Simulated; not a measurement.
# Bands by layer and vacuum level of bilayer T-VSe2

Aim: the bands that angle-resolved photoemission would see on bilayer T-VSe2, and the vacuum level. The plain 1×1 cell leaves out the charge-density wave that the real sheet forms.

Program: an electronic-structure code. Level of theory: DFT, PBEsol, plane-wave PAW, default files, scalar-relativistic, in the first sound run; inputs show where later runs differ. Results are calculated unless marked as measured.

Most raw output is cut from this account.

The database entry behind the starting cell differs from later determinations by our own check (c about 0.5 % long), so it need not match the best structure at ambient conditions.

## (1) The structure

The structure is trigonal, space group P-3m1 (No. 164). The conventional cell has a = 3.355 Å, b = 3.355 Å, c = 6.134 Å, α = 90.00°, β = 90.00°, γ = 120.00°. Nearest to Se lie 3 V at 2.47 Å. Nearest to V lie 6 Se at 2.47 Å. Farther neighbours and most contacts between anions are not listed.

## (2) The crystal that the slab is cut from

The crystal itself, as given and without relaxation, is the reference for what the surface changes.

input.yaml

```yaml
crystal:
  lattice:
    - [3.355, 0.0, 0.0]
    - [-1.6775, 2.9055152297, 0.0]
    - [0.0, 0.0, 6.134]
  atoms:
    - { symbol: Se, position: [0.6666666667, 0.3333333333, 0.75] }
    - { symbol: Se, position: [0.3333333333, 0.6666666667, 0.25] }
    - { symbol: V, position: [0.0, 0.0, 0.0], spin: 2.0 }
magnetization:
  spin_polarized: true
kpoints:
  mp_grid: { grid: [12, 12, 4] }
scf:
  occupations: { method: fermi_dirac, width: 0.02 }
  n_extra_bands: 4
hamiltonian:
  xc: pbesol
  pseudopotentials: { kind: paw }
output:
  forces: true
  stress: true
```

Run with:

```bash
dft run input.yaml --threads 4 --pin off --max-ram 14336MiB --backend cpu --events-out ev --progress --plain --runs-dir out
```

Elapsed: 4.4 s, on 4 threads of Arm Neoverse V1, shared host; peak memory 0.49 GiB.

Numbers from this step:

```
free energy             : -13735.8492 eV
energy at zero smearing : -13735.8483 eV
smearing term TS        : 0.001879 eV
Fermi energy            : 10.70 eV
magnetization           : 0.5661 μB
absolute magnetization  : 0.7388 μB
site moments            : -0.02760, -0.02760, 0.5395 μB
symmetry operations     : 12
pressure                : -1.736 GPa
```

This run is spin-polarised, with a net moment of 0.57 μB a cell.

## (3) Relaxation

System of this step: VSe2. The cell holds 6 atoms: 4 Se and 2 V. Cell: a = 3.355 Å, b = 3.355 Å, c = 24.201 Å, α = 90.0°, β = 90.0°, γ = 120.0°. It derives from VSe2. How the cell was made: sheets cut from a layered crystal; 2 sheets. Regions: L1, 1 atom (1 Se); L2, 1 atom (1 V); L3, 1 atom (1 Se); rest, 3 atoms (2 Se and 1 V). Vacuum lies along c.

The cut or typed positions aren't at rest, and spectra shift with geometry, so the relaxation comes first. A dispersion term is on, which sets the spacing of the sheets.

input.yaml

```yaml
crystal:
  lattice:
    - [3.355, 0.0, 0.0]
    - [-1.6775, 2.90551523, 0.0]
    - [0.0, 0.0, 24.201]
  atoms:
    - { symbol: Se, position: [0.333333333, 0.666666667, 0.690095451] }
    - { symbol: V, position: [0.0, 0.0, 0.6267303], spin: 2.0 }
    - { symbol: Se, position: [0.666666667, 0.333333333, 0.56336515] }
    - { symbol: Se, position: [0.333333333, 0.666666667, 0.43663485] }
    - { symbol: V, position: [0.0, 0.0, 0.3732697], spin: 2.0 }
    - { symbol: Se, position: [0.666666667, 0.333333333, 0.309904549] }
magnetization:
  spin_polarized: true
kpoints:
  mp_grid: { grid: [6, 6, 1] }
scf:
  occupations: { method: fermi_dirac, width: 0.02 }
  n_extra_bands: 8
hamiltonian:
  xc: pbesol
  pseudopotentials: { kind: paw }
  dispersion: d3bj
output:
  forces: true
  write_potential: true
  volumetric_format: []
relax:
  f_tol: 0.03
  max_steps: 45
```

It took 15 s on 4 threads; peak memory 0.73 GiB.

Relaxation path:

| step | energy less that of the first step (eV) | largest force component (eV/Å) |
| --- | --- | --- |
| 1 | 0.0000 | 0.1774 |
| 2 | -0.0667 | 0.1498 |
| 3 | -0.0735 | 0.1554 |
| 4 | -0.0758 | 0.0359 |
| 5 | -0.0760 | 0.0017 |

The run keeps the 12 symmetry operations that it works with, so distortions that break them were not tested.

The atoms that moved most (Å):

| atom | dx | dy | dz | length |
| --- | --- | --- | --- | --- |
| V5 | 0.000 | 0.000 | 0.245 | 0.245 |
| V2 | 0.000 | 0.000 | -0.245 | 0.245 |
| Se4 | 0.000 | 0.000 | 0.235 | 0.235 |
| Se3 | 0.000 | 0.000 | -0.235 | 0.235 |
| Se1 | 0.000 | 0.000 | -0.232 | 0.232 |
| Se6 | 0.000 | 0.000 | 0.232 | 0.232 |

The relaxed structure:

```cif
data_structure
_symmetry_space_group_name_H-M 'P 1'
_symmetry_Int_Tables_number 1
_cell_length_a 3.3550
_cell_length_b 3.3550
_cell_length_c 24.2010
_cell_angle_alpha 90.000
_cell_angle_beta 90.000
_cell_angle_gamma 120.000
_cell_volume 235.91
loop_
_atom_site_label
_atom_site_type_symbol
_atom_site_fract_x
_atom_site_fract_y
_atom_site_fract_z
_atom_site_occupancy
Se1 Se 0.33333 0.66667 0.68050 1
V2 V 0.00000 0.00000 0.61662 1
Se3 Se 0.66667 0.33333 0.55366 1
Se4 Se 0.33333 0.66667 0.44634 1
V5 V 0.00000 0.00000 0.38338 1
Se6 Se 0.66667 0.33333 0.31950 1
```

Numbers from this step:

```
free energy               : -27473.6531 eV
energy at zero smearing   : -27473.6510 eV
smearing term TS          : 0.004201 eV
Fermi energy              : 2.978 eV
magnetization             : 1.113 μB
absolute magnetization    : 1.465 μB
site moments              : -0.03085, 0.5383, -0.03065, -0.03065, 0.5383, -0.03085 μB
work function, upper face : 5.064 eV
work function, lower face : 5.064 eV
```

The relaxation ends 13 meV an atom lower, with a largest force component of 0.0017 eV/Å.

## (4) Bands by layer

The main run: bands along the zone's path, each state's share in the top and middle regions, the DOS and the planar potential.

input.yaml

```yaml
crystal:
  lattice:
    - [3.3550000002, 0.0, 0.0]
    - [-1.6775000001, 2.9055152298, 0.0]
    - [0.0, 0.0, 24.201]
  atoms:
    - { symbol: Se, position: [0.3333333333, 0.6666666667, 0.6805014019] }
    - { symbol: V, position: [0.0, 0.0, 0.6166225965], spin: 2.0 }
    - { symbol: Se, position: [0.6666666667, 0.3333333333, 0.5536621722] }
    - { symbol: Se, position: [0.3333333333, 0.6666666667, 0.4463378278] }
    - { symbol: V, position: [0.0, 0.0, 0.3833774035], spin: 2.0 }
    - { symbol: Se, position: [0.6666666667, 0.3333333333, 0.3194985981] }
magnetization:
  spin_polarized: true
kpoints:
  mp_grid: { grid: [12, 12, 1] }
scf:
  occupations: { method: fermi_dirac, width: 0.02 }
  n_extra_bands: 8
hamiltonian:
  xc: pbesol
  pseudopotentials: { kind: paw }
output:
  forces: true
  write_potential: true
  volumetric_format: []
  dos:
    projected: true
    de: 0.05
    e_range: [-30, 12]
    method: { smearing: { sigma: 0.12, scheme: gaussian } }
  eigenstates:
    kpoints:
      - [0.33333333, 0.33333333, 0.0]
      - [0.31666667, 0.31666667, 0.0]
      - [0.3, 0.3, 0.0]
      - [0.28333333, 0.28333333, 0.0]
      - [0.26666667, 0.26666667, 0.0]
      - [0.25, 0.25, 0.0]
      # [... 40 more points ...]
      - [0.36666667, 0.26666667, 0.0]
      - [0.35, 0.3, 0.0]
    e_range: [-8.0, 6.0]
    unfold:
      supercell_matrix: [[1, 0, 0], [0, 1, 0], [0, 0, 1]]
      layers:
        axis: 3
        edges: [0.154216, 0.414857, 0.414957, 0.585042, 0.585142, 0.845784]
```

The job ended after 22 s (4 threads; peak memory 0.95 GiB).

Numbers from this step:

| Quantity | Value |
| --- | --- |
| free energy | -27471.6041 eV |
| energy at zero smearing | -27471.6025 eV |
| smearing term TS | 0.003337 eV |
| Fermi energy | 2.914 eV |
| magnetization | 1.128 μB |
| absolute magnetization | 1.485 μB |
| site moments | -0.03344, 0.5399, -0.02524, -0.02524, 0.5399, -0.03344 μB |
| zero of energy | Fermi level |
| share of occupied states in no projected shell | 0.0109 of the occupied states in the window |
| DOS at the Fermi level | 3.224 states/eV/cell |
| work function, upper face | 5.128 eV |
| work function, lower face | 5.128 eV |

A(k,E), total, spin up over k along the path and E. Zero: Fermi level.

Values in eV⁻¹, 12 rows by 16 columns, each cell a mean:
```
1.86 1.91 2.07 2.23 1.55 0.82 0.47 0.60 1.36 1.49 1.17 0.64 0.55 0.95 1.85 1.89
2.43 2.68 2.90 2.88 3.07 3.17 3.07 3.14 3.18 3.17 2.90 2.48 2.31 2.40 2.57 2.43
3.88 3.65 3.10 2.46 2.18 2.51 3.43 2.89 2.08 1.65 1.66 1.98 2.14 2.64 3.48 3.87
0.48 0.56 0.93 1.74 2.58 4.32 4.79 4.90 3.77 2.95 2.47 2.42 2.41 1.69 0.73 0.48
0.37 0.47 1.26 2.24 3.35 2.57 1.16 1.57 2.97 3.02 3.05 2.85 2.73 1.58 0.50 0.37
2.20 2.67 2.74 3.48 3.26 2.76 3.60 3.13 3.12 2.86 2.67 2.30 2.11 3.06 2.74 2.15
3.67 3.80 3.77 2.55 2.16 2.16 1.72 2.06 1.94 2.29 1.97 2.74 3.36 3.70 4.05 3.72
2.14 2.41 2.34 2.86 1.78 0.66 0.37 0.45 1.23 2.40 2.46 1.50 1.01 1.05 2.07 2.15
4.08 2.91 2.83 1.63 0.95 0.99 1.00 1.00 0.96 1.28 2.19 1.82 1.63 1.73 2.12 3.94
1.21 1.40 0.72 0.59 0.93 0.89 0.72 0.81 0.96 0.81 1.00 1.93 1.61 1.79 2.01 1.31
0.20 0.20 0.15 0.12 0.15 0.32 0.51 0.42 0.21 0.13 0.16 0.45 1.12 0.85 0.35 0.21
0.09 0.09 0.08 0.06 0.06 0.07 0.08 0.08 0.07 0.06 0.07 0.11 0.14 0.13 0.11 0.09
```
Columns: k along the path (Å⁻¹) from 0 to 2.95; rows upwards: E (eV) from -7.7 to 2.26.

A(k,E), total, spin dn over k along the path and E. Zero: Fermi level.

Ten even steps from '0' (0.05 eV⁻¹) to '9' (7.13 eV⁻¹), each cell a mean:
```
222333322100000122211111111222
222333333221012233333333333222
776654455554344555555544455677
555543333347875322111122223444
011123333447985432111100123210
000000111246465323333222320000
000000012462225553222333100000
000001224421112324543333200000
000023345411111332223333321000
112333544333333343332222343211
555445434346764344345544445555
554564232232123223223344455555
334532332210001222321233334433
223224332100000022332110011332
542234322110001122333211111245
644442110111111100122222222345
344321111000000011123222222343
001000001111011110001321223210
000000000001110000000023221000
000000000000000000000000000000
000000000000000000000000000000
000000000000000000000000000000
```
Columns: k along the path (Å⁻¹) from 0 to 2.95; rows upwards: E (eV) from -7.7 to 2.26.

A(k,E), top over k along the path and E. Zero: Fermi level.

Ten even steps from '_' (0.04 eV⁻¹) to '@' (4.20 eV⁻¹), each cell a mean:
```
================--::..______..::------::..........::--======
::----======------::....__....::--------------------------::
####********++++****++------++**************++++++******####
@@@@@@@@%%******++++**##%%##**++====++++++++++++++**##%%@@@@
++++++++++++==========##@@##++==----::::::::------==++++++++
......::::--------==**%%%%%%##++==--------::::::----::::....
__________....::==**%%##**##%%##**++============--..________
__________..::--==**++------==++++****++++++++++::..________
______..::----++**++::......::====----======----==::..______
....::--==--++++++----------====++------::::::::--++--::....
++****==++**++==++++++%%@@%%**++**++==++++++++++==++**++++++
****++####==--==----====--====--::--::::--==++++****####****
--==****==--====----::..__..::------==::::::--======++++==--
::----::--++++----..__________..::--++==--::..........----::
++==::::==++==--::::..______....::--==++==::..........::==++
**++++++==::........::::::::::........::----::::::::--====**
::----::::........______________......::::::::::::::::::--::
________________........__........______..::::....::::::..__
______________________........______________::::::....______
____________________________________________________________
____________________________________________________________
____________________________________________________________
```
Columns: k along the path (Å⁻¹) from 0 to 2.95; rows upwards: E (eV) from -7.7 to 2.26.

A(k,E), middle over k along the path and E. Zero: Fermi level.

Values in eV⁻¹, 12 rows by 16 columns, each cell a mean:
```
0.46 0.60 0.81 0.94 0.75 0.52 0.33 0.42 0.68 0.59 0.39 0.26 0.22 0.33 0.55 0.46
0.69 0.68 0.77 0.95 1.37 2.01 2.56 2.29 1.62 1.16 0.77 0.43 0.29 0.35 0.55 0.68
0.46 0.55 0.62 0.67 0.81 1.34 2.44 1.90 1.03 0.73 0.53 0.39 0.32 0.60 0.60 0.46
0.12 0.15 0.23 0.54 1.04 1.81 1.11 1.63 1.62 1.32 1.10 1.21 1.26 0.56 0.18 0.12
0.18 0.27 0.87 1.45 2.03 1.28 0.46 0.70 1.65 1.52 1.61 1.59 1.59 1.00 0.28 0.19
1.33 1.71 1.68 2.19 1.95 1.45 1.80 1.61 1.76 1.83 1.74 1.46 1.30 1.83 1.76 1.30
2.32 2.22 2.48 1.68 1.25 0.98 0.68 0.86 1.01 1.43 1.23 1.59 2.01 2.39 2.36 2.35
1.30 1.81 1.23 1.45 0.81 0.28 0.16 0.20 0.55 1.17 1.14 0.92 0.66 0.71 1.70 1.34
3.37 2.14 2.38 1.36 0.47 0.36 0.36 0.36 0.38 0.91 1.79 1.03 0.98 1.02 1.28 3.21
1.23 1.47 0.68 0.50 0.78 0.71 0.57 0.64 0.79 0.68 0.93 1.93 1.46 1.70 2.07 1.35
0.17 0.17 0.12 0.09 0.11 0.22 0.35 0.29 0.14 0.09 0.12 0.41 1.05 0.79 0.32 0.18
0.07 0.07 0.05 0.04 0.04 0.04 0.05 0.05 0.04 0.04 0.05 0.09 0.12 0.11 0.09 0.07
```
Columns: k along the path (Å⁻¹) from 0 to 2.95; rows upwards: E (eV) from -7.7 to 2.26.

Peaks of A(k,E) at the labelled points: for each region the eleven nearest the zero at most, each over 6 % of that point's highest, and the highest may be left out; weight and spread sum the levels within three half widths or 0.3 eV, so near peaks share levels. Peaks of the spectral function, the first 40 of 70 rows:

| point | weight on | E (eV) | A (1/eV) | weight near the peak | rms spread of levels (eV) |
| --- | --- | --- | --- | --- | --- |
| K | total | -5.02 | 10.84 | 12 | 0.257 |
| K | total | -4.54 | 10.84 | 12 | 0.257 |
| K | total | -3.58 | 4.913 | 4 | 0.279 |
| K | total | -2.92 | 10.32 | 10 | 0.206 |
| K | total | 0.44 | 8.21 | 10 | 0.248 |
| K | total | 0.94 | 9.892 | 12 | 0.309 |
| K | total | 2.12 | 4.957 | 4 | 0.136 |
| K | top | -5 | 2.147 | 3.487 | 0.229 |
| K | top | -4.54 | 4.206 | 3.487 | 0.229 |
| K | top | -3.6 | 1.782 | 1.228 | 0.271 |
| K | top | -2.9 | 3.392 | 3.375 | 0.202 |
| K | top | -2.6 | 3.135 | 3.375 | 0.202 |
| K | top | 0.44 | 3.729 | 4.553 | 0.249 |
| K | top | 0.94 | 4.489 | 5.465 | 0.309 |
| K | top | 2.12 | 2.159 | 1.741 | 0.136 |
| K | middle | -5.04 | 6.583 | 5.02 | 0.207 |
| K | middle | -3.58 | 1.356 | 1.542 | 0.258 |
| K | middle | -2.96 | 3.631 | 3.246 | 0.204 |
| K | middle | 0.44 | 0.749 | 0.891 | 0.243 |
| K | middle | 0.94 | 0.911 | 1.066 | 0.303 |
| Γ | total | -6.02 | 3.249 | 2 | 0.036 |
| Γ | total | -4.76 | 3.244 | 2 | 0.053 |
| Γ | total | -2.52 | 13.39 | 10 | 0.097 |
| Γ | total | -0.9 | 4.76 | 6 | 0.246 |
| Γ | total | -0.4 | 9.25 | 11 | 0.392 |
| Γ | total | 0.18 | 10.96 | 13 | 0.295 |
| Γ | total | 0.6 | 13.27 | 15 | 0.278 |
| Γ | top | -6.02 | 0.972 | 0.588 | 0.036 |
| Γ | top | -4.76 | 1.342 | 0.838 | 0.053 |
| Γ | top | -2.52 | 5.112 | 3.817 | 0.097 |
| Γ | top | -0.88 | 1.884 | 2.603 | 0.238 |
| Γ | top | -0.4 | 4.072 | 4.867 | 0.382 |
| Γ | top | 0.16 | 4.529 | 5.844 | 0.381 |
| Γ | top | 0.58 | 3.933 | 5.025 | 0.292 |
| Γ | middle | -6.02 | 1.302 | 0.823 | 0.036 |
| Γ | middle | -4.76 | 0.559 | 0.323 | 0.053 |
| Γ | middle | -2.54 | 3.169 | 2.36 | 0.097 |
| Γ | middle | -0.92 | 0.994 | 0.791 | 0.253 |
| Γ | middle | -0.36 | 1.107 | 1.052 | 0.389 |
| Γ | middle | 0.62 | 5.421 | 4.942 | 0.201 |

The DOS has structure finer than the step of the table below, so its rows give means over 0.5 eV, whole bins alone (the curve runs from -16.6 to 2.08 eV). Peaks (eV: height): total -12.62: 8.87, -3.02: 7.51, -2.52: 9.53, 1.07: 9.07; Se 4p -4.62: 4.19, -3.02: 4.90, -2.52: 5.68, -1.73: 4.50; V 3d -2.52: 3.50, 1.07: 6.59; Se 4s -12.62: 8.02; V 4s -14.22: 0.352, -13.82: 0.343, -13.43: 0.314, -13.03: 0.244.

* holds the states left over by the projection beside any projected weight of its own. The DOS by E, zero at the Fermi level; means over each step; values in states/eV/cell:

| E (eV) | total | Se 4p | V 3d | Se 4s | V 4s | V 4p* |
| --- | --- | --- | --- | --- | --- | --- |
| -15.5 | 0 | 0 | 0 | 0 | 5.4e-7 | 0 |
| -15.0 | 0.140 | 0.00226 | 1.6e-4 | 0.0927 | 0.0449 | 1.6e-4 |
| -14.5 | 0.726 | 0.0238 | 0.00249 | 0.495 | 0.203 | 0.00155 |
| -14.0 | 1.37 | 0.0628 | 0.00960 | 0.983 | 0.305 | 0.00454 |
| -13.5 | 2.53 | 0.115 | 0.0471 | 2.09 | 0.266 | 0.0119 |
| -13.0 | 5.29 | 0.163 | 0.228 | 4.67 | 0.196 | 0.0232 |
| -12.5 | 5.86 | 0.0967 | 0.336 | 5.33 | 0.0688 | 0.0219 |
| -12.0 | 0.0896 | 0.00102 | 0.00537 | 0.0824 | 3.6e-4 | 3.3e-4 |
| -11.5 | 0 | 0 | 0 | 0 | 0 | 0 |
| -11.0 | 0 | 0 | 0 | 0 | 0 | 0 |
| -10.5 | 0 | 0 | 0 | 0 | 0 | 0 |
| -10.0 | 0 | 0 | 0 | 0 | 0 | 0 |
| -9.5 | 0 | 0 | 0 | 0 | 0 | 0 |
| -9.0 | 0 | 0 | 0 | 0 | 0 | 0 |
| -8.5 | 0 | 0 | 0 | 0 | 0 | 0 |
| -8.0 | 0 | 0 | 0 | 0 | 0 | 0 |
| -7.5 | 0 | 0 | 0 | 0 | 0 | 0 |
| -7.0 | 0 | 0 | 0 | 0 | 0 | 0 |
| -6.5 | 0.0122 | 0.00929 | 0.00164 | 1.2e-4 | 0.00104 | 8.7e-5 |
| -6.0 | 1.43 | 1.09 | 0.186 | 0.0255 | 0.111 | 0.0113 |
| -5.5 | 3.19 | 2.48 | 0.423 | 0.0673 | 0.177 | 0.0348 |
| -5.0 | 3.92 | 3.13 | 0.495 | 0.0847 | 0.149 | 0.0605 |
| -4.5 | 4.38 | 3.33 | 0.640 | 0.177 | 0.153 | 0.0780 |
| -4.0 | 3.38 | 2.46 | 0.651 | 0.103 | 0.102 | 0.0661 |
| -3.5 | 4.51 | 3.18 | 1.08 | 0.0863 | 0.0655 | 0.0980 |
| -3.0 | 6.84 | 4.39 | 2.18 | 0.123 | 0.0408 | 0.112 |
| -2.5 | 8.03 | 4.86 | 2.87 | 0.145 | 0.0445 | 0.116 |
| -2.0 | 4.79 | 3.42 | 1.14 | 0.105 | 0.0252 | 0.0987 |
| -1.5 | 3.91 | 2.80 | 0.940 | 0.0681 | 0.0187 | 0.0870 |
| -1.0 | 2.79 | 1.69 | 1.01 | 0.0261 | 0.00500 | 0.0556 |
| -0.5 | 3.02 | 0.855 | 2.06 | 0.0319 | 0.0136 | 0.0581 |
| 0.0 | 3.67 | 0.712 | 2.83 | 0.0330 | 0.0193 | 0.0706 |
| 0.5 | 5.96 | 1.25 | 4.58 | 0.0318 | 0.0391 | 0.0631 |
| 1.0 | 8.42 | 2.19 | 6.05 | 0.0370 | 0.0632 | 0.0761 |
| 1.5 | 3.81 | 0.751 | 2.96 | 0.0186 | 0.0483 | 0.0315 |

This run's widths, added to any smearing of the DOS itself: Gaussian 0.15 eV, Lorentzian 0.2 eV. The intensity by binding energy, zero at the Fermi level; values in % of the maximum within 13 eV:

| binding energy (eV) | 21.2 eV | 60 eV | 1486.7 eV | 2150 eV | 9251.7 eV |
| --- | --- | --- | --- | --- | --- |
| -1 | 1.28 | 1.82 | 0.646 | 0.517 | 0.196 |
| 0 | 19.5 | 43.9 | 6.97 | 5.12 | 1.68 |
| 1 | 36.9 | 38.9 | 19.6 | 15.9 | 5.52 |
| 2 | 63.4 | 45.9 | 37.7 | 31.2 | 11.6 |
| 3 | 86.2 | 77.3 | 48.9 | 40.0 | 14.6 |
| 4 | 47.0 | 28.2 | 29.5 | 24.6 | 9.54 |
| 5 | 51.7 | 21.6 | 33.8 | 28.4 | 10.8 |
| 6 | 19.4 | 8.64 | 12.9 | 10.8 | 4.20 |
| 7 | 1.36 | 0.797 | 0.968 | 0.826 | 0.381 |
| 8 | 0.624 | 0.438 | 0.545 | 0.480 | 0.279 |
| 9 | 0.380 | 0.327 | 0.483 | 0.443 | 0.322 |
| 10 | 0.260 | 0.317 | 0.616 | 0.589 | 0.505 |
| 11 | 0.191 | 0.477 | 1.24 | 1.22 | 1.15 |
| 12 | - | 2.65 | 8.01 | 7.99 | 7.94 |
| 13 | - | 21.8 | 76.0 | 76.0 | 75.7 |
| 14 | - | 4.28 | 18.9 | 18.8 | 18.4 |
| 15 | - | 0.695 | 2.91 | 2.90 | 2.83 |
| 16 | - | 0.188 | 0.563 | 0.556 | 0.530 |

Maxima picked by a test of local sharpness, so broad peaks and shoulders can be missing; peaks within 0.45 eV of a curve's cut are left out. Valence peaks, by row:

| photon energy (eV) | binding energy (eV) | height (% of the maximum within 13 eV) | main shell | its share (%) |
| --- | --- | --- | --- | --- |
| 21.2 | 5.1 | 53.63 | Se 4p | 89.69 |
| 21.2 | 4.55 | 58.78 | Se 4p | 88.36 |
| 21.2 | 3 | 86.46 | Se 4p | 75.38 |
| 21.2 | 2.55 | 100 | Se 4p | 72.25 |
| 21.2 | 1.8 | 68.6 | Se 4p | 81.95 |
| 21.2 | 0.3 | 35.07 | V 3d | 65.29 |
| 60 | 12.65 | 32.08 | Se 4s | 60.03 |
| 60 | 5.15 | 22.38 | V 3d | 83.08 |
| 60 | 4.5 | 27.75 | V 3d | 83.53 |
| 60 | 2.55 | 100 | V 3d | 94.21 |
| 60 | 1.8 | 46.43 | V 3d | 90.34 |
| 60 | 0.25 | 78.99 | V 3d | 98.74 |
| 1487 | 12.65 | 100 | Se 4s | 97.55 |
| 1487 | 5.1 | 35.02 | Se 4p | 91.52 |
| 1487 | 4.55 | 38.62 | Se 4p | 88.27 |
| 1487 | 3.05 | 49.03 | Se 4p | 88.06 |
| 1487 | 2.55 | 55.05 | Se 4p | 86.63 |
| 1487 | 1.8 | 41.1 | Se 4p | 90.2 |
| 2150 | 12.65 | 100 | Se 4s | 98.13 |
| 2150 | 5.1 | 29.35 | Se 4p | 91.66 |
| 2150 | 4.55 | 32.48 | Se 4p | 88.01 |
| 2150 | 3.05 | 40.19 | Se 4p | 90.1 |
| 2150 | 2.55 | 44.87 | Se 4p | 89.14 |
| 2150 | 1.8 | 34 | Se 4p | 91.44 |
| 9252 | 12.65 | 100 | Se 4s | 99.28 |
| 9252 | 5.1 | 11.09 | Se 4p | 83.01 |
| 9252 | 4.55 | 12.99 | Se 4p | 75.05 |
| 9252 | 2.55 | 16.36 | Se 4p | 83.5 |
| 9252 | 1.8 | 12.53 | Se 4p | 84.73 |

(Part 1 of 3 ends here.)

[Logs are printed without paths, hosts, clocks, repeated set-up lines and the standing remarks that a program may print on its own settings, such as how far it seeks lower states.]

[Hosts, paths, dates, database ids (printed as entryN), source tags and the programs' standing remarks are cut or masked in the printed files.]

[Maps of the electrostatic potential energy from the program leave out the sawtooth potential of an applied field or a dipole correction, so their vacuum need not be flat; work functions include it.]
